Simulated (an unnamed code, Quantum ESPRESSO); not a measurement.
**BiSe (Fm-3m): zone-centre phonons**

Wanted: the vibrations of BiSe (Fm-3m) at Γ, by two programs.

Calculated with Quantum ESPRESSO 7.5; DFT PBEsol, scalar-relativistic, plane waves, PseudoDojo norm-conserving pseudopotentials.

### Step 1. Starting point

Symmetry: Fm-3m, No. 225, cubic system. Conventional cell: a = 5.990 Å, b = 5.990 Å, c = 5.990 Å, α = 90.00°, β = 90.00°, γ = 90.00°. Nearest to Bi lie 6 Se at 3.00 Å. Se has 6 Bi at 3.00 Å nearest. Farther neighbours and most contacts between anions are not listed.

### Step 2. A first look

A cheap run with smearing and empty bands tells whether the crystal has a gap, which decides between fixed occupations and smearing later on.

File probe.in:

```
 &control
    calculation='scf',
    prefix='x',
    outdir='./tmp',
    pseudo_dir='./pseudo',
    tprnfor=.true.,
    tstress=.true.,
    verbosity='high',
 /
 &system
    ibrav=2,
    celldm(1)=11.31945949,
    nat=2,
    ntyp=2,
    ecutwfc=86.0,
    occupations='smearing',
    smearing='gaussian',
    degauss=0.01,
 /
 &electrons
    conv_thr=1.0d-07,
    mixing_beta=0.7,
    electron_maxstep=100,
 /
ATOMIC_SPECIES
 Bi    208.9804  Bi.upf
 Se     78.9710  Se.upf
ATOMIC_POSITIONS crystal
 Bi     0.000000000   0.000000000   0.000000000
 Se     0.500000000   0.500000000   0.500000000
K_POINTS automatic
 6 6 6 0 0 0
```

Started as:

```console
OMP_NUM_THREADS=1 mpirun -n 4 pw.x -nk 4 -in probe.in > probe.out
```

What it wrote:

```text
[banners, grids, parts of the stress and lines that vanish by symmetry left out]
Program PWSCF v.7.5
     bravais-lattice index     =            2
     lattice parameter (alat)  =      11.3195  a.u.
[...]
kinetic-energy cutoff     =      86.0000  Ry
     charge density cutoff     =     344.0000  Ry
     scf convergence threshold =      1.0E-07
[...]
Exchange-correlation= PBESOL
                           (   1   4  10   8   0   0   0)
[...]
48 Sym. Ops., with inversion, found
[...]
(     0          1          0      )
                  (     0          0          1      )
[...]
(  0.0000000  1.0000000  0.0000000 )
                  (  0.0000000  0.0000000  1.0000000 )
[...]
(     1          0         -1      )
                  (     0          0         -1      )
[...]
(  0.0000000 -1.0000000  0.0000000 )
[...]
(     0          1         -1      )
                  (     0          1          0      )
[...]
( -1.0000000  0.0000000  0.0000000 )
                  (  0.0000000  1.0000000  0.0000000 )
[...]
number of k points=    16  Gaussian smearing, width (Ry)=  0.0100
[...]
End of self-consistent calculation
[...]
the Fermi energy is    11.6051 ev
!    total energy              =    -406.09842943 Ry
[...]
convergence has been achieved in   7 iterations
[...]
atom    1 type  1   force =     0.00000000    0.00000000   -0.00000000
     atom    2 type  2   force =    -0.00000000   -0.00000000   -0.00000000
[...]
Total force =     0.000000     Total SCF correction =     0.000000
[...]
total   stress  (Ry/bohr**3)                   (kbar)     P=       26.63
[...]
XML data file, charge density, pseudopotentials, collected wavefunctions

   JOB DONE.
```

Run time: 5.8 s. Hardware: 4 MPI ranks of Arm Neoverse V2, shared host.

Read from the output:

| Item | Value |
| --- | --- |
| volume per atom | 26.87 Å³ |
| pressure | 2.663 GPa |
| gap on the k-mesh | 0 eV |

No gap opens on this mesh, so smearing is kept; the start stands at 2.7 GPa.

### Step 3. Relaxation

The harmonic expansion starts where the forces on the atoms vanish, and stress shifts the frequencies, so cell and atoms are relaxed with tight thresholds.

File relax.in:

```
 &control
    calculation='vc-relax',
    prefix='x',
    outdir='./tmp',
    pseudo_dir='./pseudo',
    tprnfor=.true.,
    tstress=.true.,
    forc_conv_thr=2.0d-05,
    etot_conv_thr=1.0d-07,
    nstep=40,
 /
 &system
    ibrav=2,
    celldm(1)=11.31945949,
    nat=2,
    ntyp=2,
    ecutwfc=86.0,
    occupations='smearing',
    smearing='mv',
    degauss=0.02,
 /
 &electrons
    conv_thr=1.0d-11,
    mixing_beta=0.7,
    electron_maxstep=100,
 /
 &ions
 /
 &cell
    press_conv_thr=0.1,
 /
ATOMIC_SPECIES
 Bi    208.9804  Bi.upf
 Se     78.9710  Se.upf
ATOMIC_POSITIONS crystal
 Bi     0.000000000   0.000000000   0.000000000
 Se     0.500000000   0.500000000   0.500000000
K_POINTS automatic
 10 10 10 0 0 0
```

Started as:

```console
OMP_NUM_THREADS=1 mpirun -n 4 pw.x -nk 4 -in relax.in > relax.out
```

What it wrote:

```text
[banners, grids, parts of the stress and lines that vanish by symmetry left out]
[banner, memory and clock lines left out]
Program PWSCF v.7.5

[...]
kinetic-energy cutoff     =      86.0000  Ry
     charge density cutoff     =     344.0000  Ry
     scf convergence threshold =      1.0E-11
[...]
energy convergence thresh.=      1.0E-07
     force convergence thresh. =      2.0E-05
     press convergence thresh. =      1.0E-01
     Exchange-correlation= PBESOL
                           (   1   4  10   8   0   0   0)
[...]
48 Sym. Ops., with inversion, found
[...]
number of k points=    47  Marzari-Vanderbilt smearing, width (Ry)=  0.0200
[...]
End of self-consistent calculation
[...]
the Fermi energy is    11.4905 ev
!    total energy              =    -406.10044675 Ry
[...]
convergence has been achieved in  10 iterations
[...]
atom    1 type  1   force =     0.00000000    0.00000000    0.00000000
     atom    2 type  2   force =     0.00000000    0.00000000    0.00000000
     Total force =     0.000000     Total SCF correction =     0.000000
[...]
total   stress  (Ry/bohr**3)                   (kbar)     P=       24.72
[...]
number of bfgs steps    =   0
[...]
CELL_PARAMETERS (alat= 11.31945949)
[...]
ATOMIC_POSITIONS (crystal)
Bi               0.0000000000        0.0000000000        0.0000000000
Se               0.5000000000        0.5000000000        0.5000000000
[...]
New effective cutoffs (rho, wfc):  340.68   85.27
[...]
End of self-consistent calculation
[...]
the Fermi energy is    11.2775 ev
!    total energy              =    -406.10107482 Ry
[...]
convergence has been achieved in   6 iterations
[...]
atom    1 type  1   force =     0.00000000    0.00000000    0.00000000
     atom    2 type  2   force =    -0.00000000    0.00000000   -0.00000000
     Total force =     0.000000     Total SCF correction =     0.000000
[...]
total   stress  (Ry/bohr**3)                   (kbar)     P=       15.65
[...]
number of bfgs steps    =   1
[...]
CELL_PARAMETERS (alat= 11.31945949)
[...]
ATOMIC_POSITIONS (crystal)
Bi               0.0000000000        0.0000000000        0.0000000000
Se               0.5000000000        0.5000000000        0.5000000000
[...]
New effective cutoffs (rho, wfc):  337.56   84.49
[...]
End of self-consistent calculation
[...]
the Fermi energy is    11.0470 ev
!    total energy              =    -406.10145194 Ry
[...]
convergence has been achieved in   8 iterations
[...]
atom    1 type  1   force =     0.00000000    0.00000000    0.00000000
     atom    2 type  2   force =    -0.00000000   -0.00000000    0.00000000
     Total force =     0.000000     Total SCF correction =     0.000000
[...]
total   stress  (Ry/bohr**3)                   (kbar)     P=        6.25
[...]
number of bfgs steps    =   2
[...]
CELL_PARAMETERS (alat= 11.31945949)
[...]
ATOMIC_POSITIONS (crystal)
[...]
New effective cutoffs (rho, wfc):  335.48   83.97
[...]
End of self-consistent calculation
[...]
the Fermi energy is    10.8936 ev
!    total energy              =    -406.10152779 Ry
[...]
convergence has been achieved in   8 iterations
[...]
atom    1 type  1   force =     0.00000000   -0.00000000   -0.00000000
     atom    2 type  2   force =     0.00000000   -0.00000000    0.00000000
     Total force =     0.000000     Total SCF correction =     0.000000
[...]
total   stress  (Ry/bohr**3)                   (kbar)     P=        0.23
[...]
number of bfgs steps    =   3
[...]
CELL_PARAMETERS (alat= 11.31945949)
[...]
ATOMIC_POSITIONS (crystal)
[...]
New effective cutoffs (rho, wfc):  335.40   83.95
[...]
End of self-consistent calculation
[...]
the Fermi energy is    10.8877 ev
!    total energy              =    -406.10152790 Ry
[...]
convergence has been achieved in   6 iterations
[...]
atom    1 type  1   force =     0.00000000    0.00000000   -0.00000000
     atom    2 type  2   force =    -0.00000000   -0.00000000   -0.00000000
     Total force =     0.000000     Total SCF correction =     0.000000
[...]
total   stress  (Ry/bohr**3)                   (kbar)     P=        0.00
[...]
number of bfgs steps    =   4
[...]
small trust_radius: resetting bfgs history
[...]
CELL_PARAMETERS (alat= 11.31945949)
[...]
ATOMIC_POSITIONS (crystal)
[...]
New effective cutoffs (rho, wfc):  335.40   83.95
[...]
End of self-consistent calculation
[...]
the Fermi energy is    10.8877 ev
!    total energy              =    -406.10152790 Ry
[...]
convergence has been achieved in   2 iterations
[...]
atom    1 type  1   force =    -0.00000000   -0.00000000    0.00000000
     atom    2 type  2   force =    -0.00000000   -0.00000000    0.00000000
     Total force =     0.000000     Total SCF correction =     0.000000
[...]
total   stress  (Ry/bohr**3)                   (kbar)     P=        0.00
[...]
bfgs converged in   6 scf cycles and   5 bfgs steps
[...]
End of BFGS Geometry Optimization
     Final enthalpy           =    -406.1015278981 Ry
     File ./tmp/x.bfgs deleted, as requested
[...]
CELL_PARAMETERS (alat= 11.31945949)
[...]
ATOMIC_POSITIONS (crystal)
Bi              -0.0000000000        0.0000000000       -0.0000000000
Se               0.5000000000        0.5000000000        0.5000000000
[...]
Final scf calculation at the relaxed structure.
[...]
kinetic-energy cutoff     =      86.0000  Ry
     charge density cutoff     =     344.0000  Ry
     scf convergence threshold =      1.0E-13
[...]
press convergence thresh. =      1.0E-01
     Exchange-correlation= PBESOL
                           (   1   4  10   8   0   0   0)
[...]
48 Sym. Ops., with inversion, found
[...]
number of k points=    47  Marzari-Vanderbilt smearing, width (Ry)=  0.0200
[...]
c_bands:  1 eigenvalues not converged
     c_bands:  1 eigenvalues not converged
     c_bands:  1 eigenvalues not converged
     c_bands:  1 eigenvalues not converged
     c_bands:  1 eigenvalues not converged
[...]
End of self-consistent calculation
[...]
the Fermi energy is    10.8877 ev
!    total energy              =    -406.10153563 Ry
[...]
convergence has been achieved in  12 iterations
[...]
atom    1 type  1   force =     0.00000000    0.00000000   -0.00000000
     atom    2 type  2   force =     0.00000000    0.00000000    0.00000000
     Total force =     0.000000     Total SCF correction =     0.000000
[...]
total   stress  (Ry/bohr**3)                   (kbar)     P=        0.09
[...]
XML data file, charge density, pseudopotentials, collected wavefunctions
```

Run time: 96 s. Hardware: 4 MPI ranks; 6.4 min of CPU time.

Step by step:

```tsv
step	energy less that of the first step (eV)	largest force (eV/Å)	pressure (GPa)	volume (Å³)
1	0.0000	0.0000	2.47	53.73
2	-0.0085	0.0000	1.56	54.41
3	-0.0137	0.0000	0.62	55.16
4	-0.0147	0.0000	0.02	55.68
5	-0.0147	0.0000	0.00	55.70
6	-0.0147	0.0000	0.00	55.70
7	-0.0148	0.0000	0.01	55.70
```

```tsv
conventional cell, symmetrised	before	after	change
a (Å)	5.990	6.062	+1.2 %
b (Å)	5.990	6.062	+1.2 %
c (Å)	5.990	6.062	+1.2 %
volume (Å³/atom)	26.87	27.85	+3.7 %
```

Final coordinates:

```xyz
2
Lattice="-3.0311 0.0000 3.0311 0.0000 3.0311 3.0311 -3.0311 3.0311 0.0000" Properties=species:S:1:pos:R:3 pbc="T T T"
Bi    0.0000    0.0000    0.0000
Se   -3.0311    3.0311    3.0311
```

The last row of the table of steps is pw.x's closing run on a basis chosen anew for the final cell, so its energy can jump.

Numbers from this step:

```
volume per atom : 27.85 Å³
pressure        : 0.009 GPa
```

The volume changes by +3.7 % from the cell with which this run began.

### Step 4. Ground state

Perturbation theory inherits every error of the wavefunctions, so the threshold is set near the limit of the arithmetic. Smearing stays on, as the first look found no gap above 0.3 eV.

File scf.in:

```
 &control
    calculation='scf',
    prefix='x',
    outdir='./tmp',
    pseudo_dir='./pseudo',
    tprnfor=.true.,
    tstress=.true.,
 /
 &system
    ibrav=2,
    celldm(1)=11.45603273,
    nat=2,
    ntyp=2,
    ecutwfc=86.0,
    occupations='smearing',
    smearing='mv',
    degauss=0.02,
 /
 &electrons
    conv_thr=1.0d-12,
    mixing_beta=0.7,
    electron_maxstep=100,
 /
ATOMIC_SPECIES
 Bi    208.9804  Bi.upf
 Se     78.9710  Se.upf
ATOMIC_POSITIONS crystal
 Bi     0.000000000   0.000000000   0.000000000
 Se     0.500000000   0.500000000   0.500000000
K_POINTS automatic
 10 10 10 0 0 0
```

Started as:

```console
OMP_NUM_THREADS=1 mpirun -n 4 pw.x -nk 4 -in scf.in > scf.out
```

What it wrote:

```text
[banners, grids, parts of the stress and lines that vanish by symmetry left out]
[banner, memory and clock lines left out]
Program PWSCF v.7.5

[...]
kinetic-energy cutoff     =      86.0000  Ry
     charge density cutoff     =     344.0000  Ry
     scf convergence threshold =      1.0E-12
[...]
Exchange-correlation= PBESOL
                           (   1   4  10   8   0   0   0)
[...]
48 Sym. Ops., with inversion, found
[...]
number of k points=    47  Marzari-Vanderbilt smearing, width (Ry)=  0.0200
[...]
End of self-consistent calculation
[...]
the Fermi energy is    10.8877 ev
!    total energy              =    -406.10153563 Ry
[...]
convergence has been achieved in  11 iterations
[...]
atom    1 type  1   force =     0.00000000    0.00000000    0.00000000
     atom    2 type  2   force =     0.00000000    0.00000000    0.00000000
     Total force =     0.000000     Total SCF correction =     0.000000
[...]
total   stress  (Ry/bohr**3)                   (kbar)     P=        0.09
[...]
XML data file, charge density, pseudopotentials, collected wavefunctions
```

It took 21 s on 4 MPI ranks.

The cell stands at 0.009 GPa, close enough for phonons.

### Step 5. Linear response at Γ

At q = 0 one unit cell holds all displacements; symmetry groups them into irreducible representations that are solved one by one. With smeared occupations no response to a homogeneous field can be asked.

File ph.in:

```
phonons
 &inputph
    prefix='x',
    outdir='./tmp',
    fildyn='g.dyn',
    tr2_ph=1.0d-18,
    alpha_mix(1)=0.4,
    nmix_ph=8,
 /
0.000000000 0.000000000 0.000000000
```

Started as:

```console
OMP_NUM_THREADS=1 mpirun -n 4 ph.x -nk 4 -in ph.in > ph.out
```

What it wrote:

```text
[banners, grids, parts of the stress and lines that vanish by symmetry left out]
[banner, memory and clock lines left out]
Program PHONON v.7.5

     ./tmp/x.save/

     IMPORTANT: XC functional enforced from input :
     Exchange-correlation= PBESOL
                           (   1   4  10   8   0   0   0)
     Any further DFT definition will be discarded
     Please, verify this is what you really want

     G-vector sticks info

     Reading collected, re-writing distributed wavefunctions in ./tmp/

     Number and degeneracy of irreps per q-point
       N         xq(1)         xq(2)         xq(3)   N irreps
       1   0.000000000   0.000000000   0.000000000       2
        3   3

     Calculation of q =    0.0000000   0.0000000   0.0000000

     phonons

     bravais-lattice index     =            2
     lattice parameter (alat)  =      11.4560  a.u.
     unit-cell volume          =     375.8744 (a.u.)^3
     number of atoms/cell      =            2
     number of atomic types    =            2
     kinetic-energy cut-off    =      86.0000  Ry
     charge density cut-off    =     344.0000  Ry
     convergence threshold     =      1.0E-18
     beta                      =       0.4000
     number of iterations used =            8
     Exchange-correlation= PBESOL
                           (   1   4  10   8   0   0   0)

     celldm(1)=   11.45603  celldm(2)=    0.00000  celldm(3)=    0.00000
     celldm(4)=    0.00000  celldm(5)=    0.00000  celldm(6)=    0.00000

     crystal axes: (cart. coord. in units of alat)
               a(1) = ( -0.5000  0.0000  0.5000 )
               a(2) = (  0.0000  0.5000  0.5000 )
               a(3) = ( -0.5000  0.5000  0.0000 )

     reciprocal axes: (cart. coord. in units 2 pi/alat)
               b(1) = ( -1.0000 -1.0000  1.0000 )
               b(2) = (  1.0000  1.0000  1.0000 )
               b(3) = ( -1.0000  1.0000 -1.0000 )

     Atoms inside the unit cell:

     Cartesian axes

     site n.  atom      mass           positions (alat units)
        1  Bi    208.9804   tau(    1) = (    0.00000    0.00000    0.00000  )
        2  Se     78.9710   tau(    2) = (   -0.50000    0.50000    0.50000  )

     Computing dynamical matrix for
                    q = (   0.0000000   0.0000000   0.0000000 )

     49 Sym.Ops. (with q -> -q+G )

     G cutoff = 1143.5817  (  40533 G-vectors)     FFT grid: ( 48, 48, 48)

     number of k points=    47  Marzari-Vanderbilt smearing, width (Ry)=  0.0200
                       cart. coord. in units 2pi/alat
        k(    1) = (   0.0000000   0.0000000   0.0000000), wk =   0.0020000
        k(    2) = (  -0.1000000   0.1000000  -0.1000000), wk =   0.0160000
        k(    3) = (  -0.2000000   0.2000000  -0.2000000), wk =   0.0160000
        [... further k-points left out ...]

     PseudoPot. # 1 for Bi read from file:
     ./pseudo/Bi.upf
     Pseudo is Norm-conserving + core correction, Zval = 15.0
     Using radial grid of 1472 points,  6 beta functions with:
                l(1) =   0
                l(2) =   0
                l(3) =   1
                l(4) =   1
                l(5) =   2
                l(6) =   2

     PseudoPot. # 2 for Se read from file:
     ./pseudo/Se.upf
     Pseudo is Norm-conserving + core correction, Zval = 16.0
     Using radial grid of 1198 points,  6 beta functions with:
                l(1) =   0
                l(2) =   0
                l(3) =   1
                l(4) =   1
                l(5) =   2
                l(6) =   2

     Mode symmetry, O_h (m-3m)  point group:

     Atomic displacements:
     There are    2 irreducible representations

     Representation     1      3 modes -  To be done

     Representation     2      3 modes -  To be done

     Alpha used in Ewald sum =   2.8000

     Representation #   1 modes #   1   2   3

     Self-consistent Calculation
      thresh= 1.000E-02 alpha_mix =  0.400 |ddv_scf|^2 =  3.875E-06
      thresh= 1.969E-04 alpha_mix =  0.400 |ddv_scf|^2 =  5.771E-08
      thresh= 2.402E-05 alpha_mix =  0.400 |ddv_scf|^2 =  3.132E-09
      thresh= 5.596E-06 alpha_mix =  0.400 |ddv_scf|^2 =  7.113E-10
      thresh= 2.667E-06 alpha_mix =  0.400 |ddv_scf|^2 =  3.905E-12
      thresh= 1.976E-07 alpha_mix =  0.400 |ddv_scf|^2 =  7.721E-14
      thresh= 2.779E-08 alpha_mix =  0.400 |ddv_scf|^2 =  1.401E-14
      thresh= 1.184E-08 alpha_mix =  0.400 |ddv_scf|^2 =  1.353E-16
      thresh= 1.163E-09 alpha_mix =  0.400 |ddv_scf|^2 =  2.462E-18
      thresh= 1.569E-10 alpha_mix =  0.400 |ddv_scf|^2 =  5.045E-19

     End of self-consistent calculation

     Convergence has been achieved

     Representation #   2 modes #   4   5   6

     Self-consistent Calculation
      thresh= 1.000E-02 alpha_mix =  0.400 |ddv_scf|^2 =  1.736E-06
      thresh= 1.317E-04 alpha_mix =  0.400 |ddv_scf|^2 =  1.061E-08
      thresh= 1.030E-05 alpha_mix =  0.400 |ddv_scf|^2 =  1.296E-09
      thresh= 3.600E-06 alpha_mix =  0.400 |ddv_scf|^2 =  1.182E-10
      thresh= 1.087E-06 alpha_mix =  0.400 |ddv_scf|^2 =  5.897E-12
      thresh= 2.428E-07 alpha_mix =  0.400 |ddv_scf|^2 =  4.374E-14
      thresh= 2.091E-08 alpha_mix =  0.400 |ddv_scf|^2 =  9.413E-15
      thresh= 9.702E-09 alpha_mix =  0.400 |ddv_scf|^2 =  2.297E-16
      thresh= 1.516E-09 alpha_mix =  0.400 |ddv_scf|^2 =  1.767E-18
      thresh= 1.329E-10 alpha_mix =  0.400 |ddv_scf|^2 =  3.415E-19

     End of self-consistent calculation

     Convergence has been achieved

     Number of q in the star =    1
     List of q in the star:
          1   0.000000000   0.000000000   0.000000000

     Diagonalizing the dynamical matrix

     q = (    0.000000000   0.000000000   0.000000000 )

 **************************************************************************
     freq (    1) =      -0.332065 [THz] =     -11.076501 [cm-1]
     freq (    2) =      -0.332065 [THz] =     -11.076501 [cm-1]
     freq (    3) =      -0.332065 [THz] =     -11.076501 [cm-1]
     freq (    4) =       3.208809 [THz] =     107.034355 [cm-1]
     freq (    5) =       3.208809 [THz] =     107.034355 [cm-1]
     freq (    6) =       3.208809 [THz] =     107.034355 [cm-1]
 **************************************************************************

     Mode symmetry, O_h (m-3m)  point group:

     freq (   1-   3) =        -11.1  [cm-1]   --> T_1u G_15  G_4- I
     freq (   4-   6) =        107.0  [cm-1]   --> T_1u G_15  G_4- I
```

Elapsed: 6.6 min, on 4 MPI ranks.

This step gave:

| Item | Value |
| --- | --- |
| largest acoustic frequency at the zone centre before the sum rule | -11.08 cm⁻¹ |
| highest optical zone-centre mode (no LO-TO term) | 107.0 cm⁻¹ |
| lowest optical zone-centre mode | 107.0 cm⁻¹ |

The acoustic modes at Γ come out as far as 11.1 cm⁻¹ from zero, where they should vanish, a sizeable error of basis and grid or of the response kernel of this functional.

[end of part 1 of 2]

[Host names and launcher messages were left out of these logs when they were recorded.]

[Logs are printed without paths, hosts, clocks, repeated set-up lines and the standing remarks that a program may print on its own settings, such as how far it seeks lower states.]

[Hosts, paths, dates, database ids (printed as entryN), source tags and the programs' standing remarks are cut or masked in the printed files.]
